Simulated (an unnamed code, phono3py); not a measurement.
# Calculated records

```
! title: Scattering channels in SrO (Fm-3m), one at a time
! method: DFT LDA, scalar-relativistic, plane waves, PAW; PAW set soft_1; phono3py on the unnamed code's force constants (and 1 further level or step)
! program: the unnamed code and phono3py 4.10.0
! settings of one run: third order supercell 3×3×3, 6×6×6 supercell, pair cutoff 4.536 Å, dipole term on, q-mesh of the transport sums 21×21×21, isotopes natural, solver RTA, delta function tetrahedron
! notes: The database entry behind the starting cell differs from later determinations by our own check (about 0.5 % short). The last step of the mesh series (19 to 25) moves κ at 300 K by -2.5 %, while the coarsest mesh gives 45 % of the densest value. A measured thermal conductivity near room temperature is 12 W/m/K (arXiv:1611.05714); the calculated 17.6 W/m/K differs by +47 %. Four-phonon, defect and boundary scattering, which are left out, would lower the calculated value; thermal expansion is left out too.
! κ at 300 K, RTA, natural isotopes, mesh 21×21×21: 17.4 W/m/K
! κ at 300 K, RTA, pure, mesh 21×21×21: 17.5 W/m/K
! κ at 300 K, LBTE, mesh 19×19×19: 17.6 W/m/K
! κ at 300 K, with coherences, mesh 21×21×21: 17.5 W/m/K
! κ at 300 K, no dipole term, mesh 21×21×21: 17.2 W/m/K
CELL_PARAMETERS angstrom
0.00000 2.53234 2.53234
2.53234 0.00000 2.53234
2.53234 2.53234 0.00000
ATOMIC_POSITIONS crystal
Sr 0.50000 0.50000 0.50000
O 0.00000 0.00000 0.00000
```

Measured cost of this study's runs, whether or not they are used above (LDA, SrO, 2 atoms in the unit cell, third-order supercell 3×3×3), on shared hosts:

| program | run | k-mesh | cutoff | q-mesh | supercell | dense mesh | hardware | runs | wall time |
| --- | --- | --- | --- | --- | --- | --- | --- | --- | --- |
| phono3py | three-phonon scattering from given force constants | – | – | – | 6×6×6 | 21×21×21 | 8 threads of AMD EPYC 7R43 (Zen 3) | 9 | 51 to 65 s each |
| phono3py | three-phonon scattering from given force constants (altered settings) | – | – | – | 6×6×6 | 5×5×5 | 8 threads of AMD EPYC 7R43 (Zen 3) | 1 | 5.5 s |
| phono3py | three-phonon scattering from given force constants (altered settings) | – | – | – | 6×6×6 | 7×7×7 | 8 threads of AMD EPYC 7R43 (Zen 3) | 1 | 6 s |
| phono3py | three-phonon scattering from given force constants (altered settings) | – | – | – | 6×6×6 | 11×11×11 | 8 threads of AMD EPYC 7R43 (Zen 3) | 1 | 7.6 s |
| phono3py | three-phonon scattering from given force constants | – | – | – | 6×6×6 | 15×15×15 | 8 threads of AMD EPYC 7R43 (Zen 3) | 1 | 14 s |
| phono3py | three-phonon scattering from given force constants | – | – | – | 6×6×6 | 19×19×19 | 8 threads of AMD EPYC 7R43 (Zen 3) | 2 | 37 s to 4.9 min each |
| phono3py | three-phonon scattering from given force constants | – | – | – | 6×6×6 | 25×25×25 | 8 threads of AMD EPYC 7R43 (Zen 3) | 2 | 6 s to 2.6 min each |
| phono3py | three-phonon scattering from given force constants (altered settings) | – | – | – | 6×6×6 | 21×21×21 | 8 threads of AMD EPYC 7R43 (Zen 3) | 1 | 56 s |
| phono3py | three-phonon scattering from given force constants (altered settings) | – | – | – | 6×6×6 | – | 8 threads of AMD EPYC 7R43 (Zen 3) | 1 | 5.7 s |
| unnamed code | finite-displacement phonons and thermal conductivity | 6×6×6 | 420 eV | 6×6×6 | – | 21×21×21 | 1 × NVIDIA GB200 (shared by up to 2 runs) with 18 threads of Arm Neoverse V2 | 1 | 66 s |

Each time is that of one step. Some steps read the files of earlier runs, which need not all be listed here.

[Logs are printed without paths, hosts, clocks, repeated set-up lines and the standing remarks that a program may print on its own settings, such as how far it seeks lower states.]

[Hosts, paths, dates, database ids (printed as entryN), source tags and the programs' standing remarks are cut or masked in the printed files.]

[A step with changed settings may run another functional than the one named; its input shows which.]
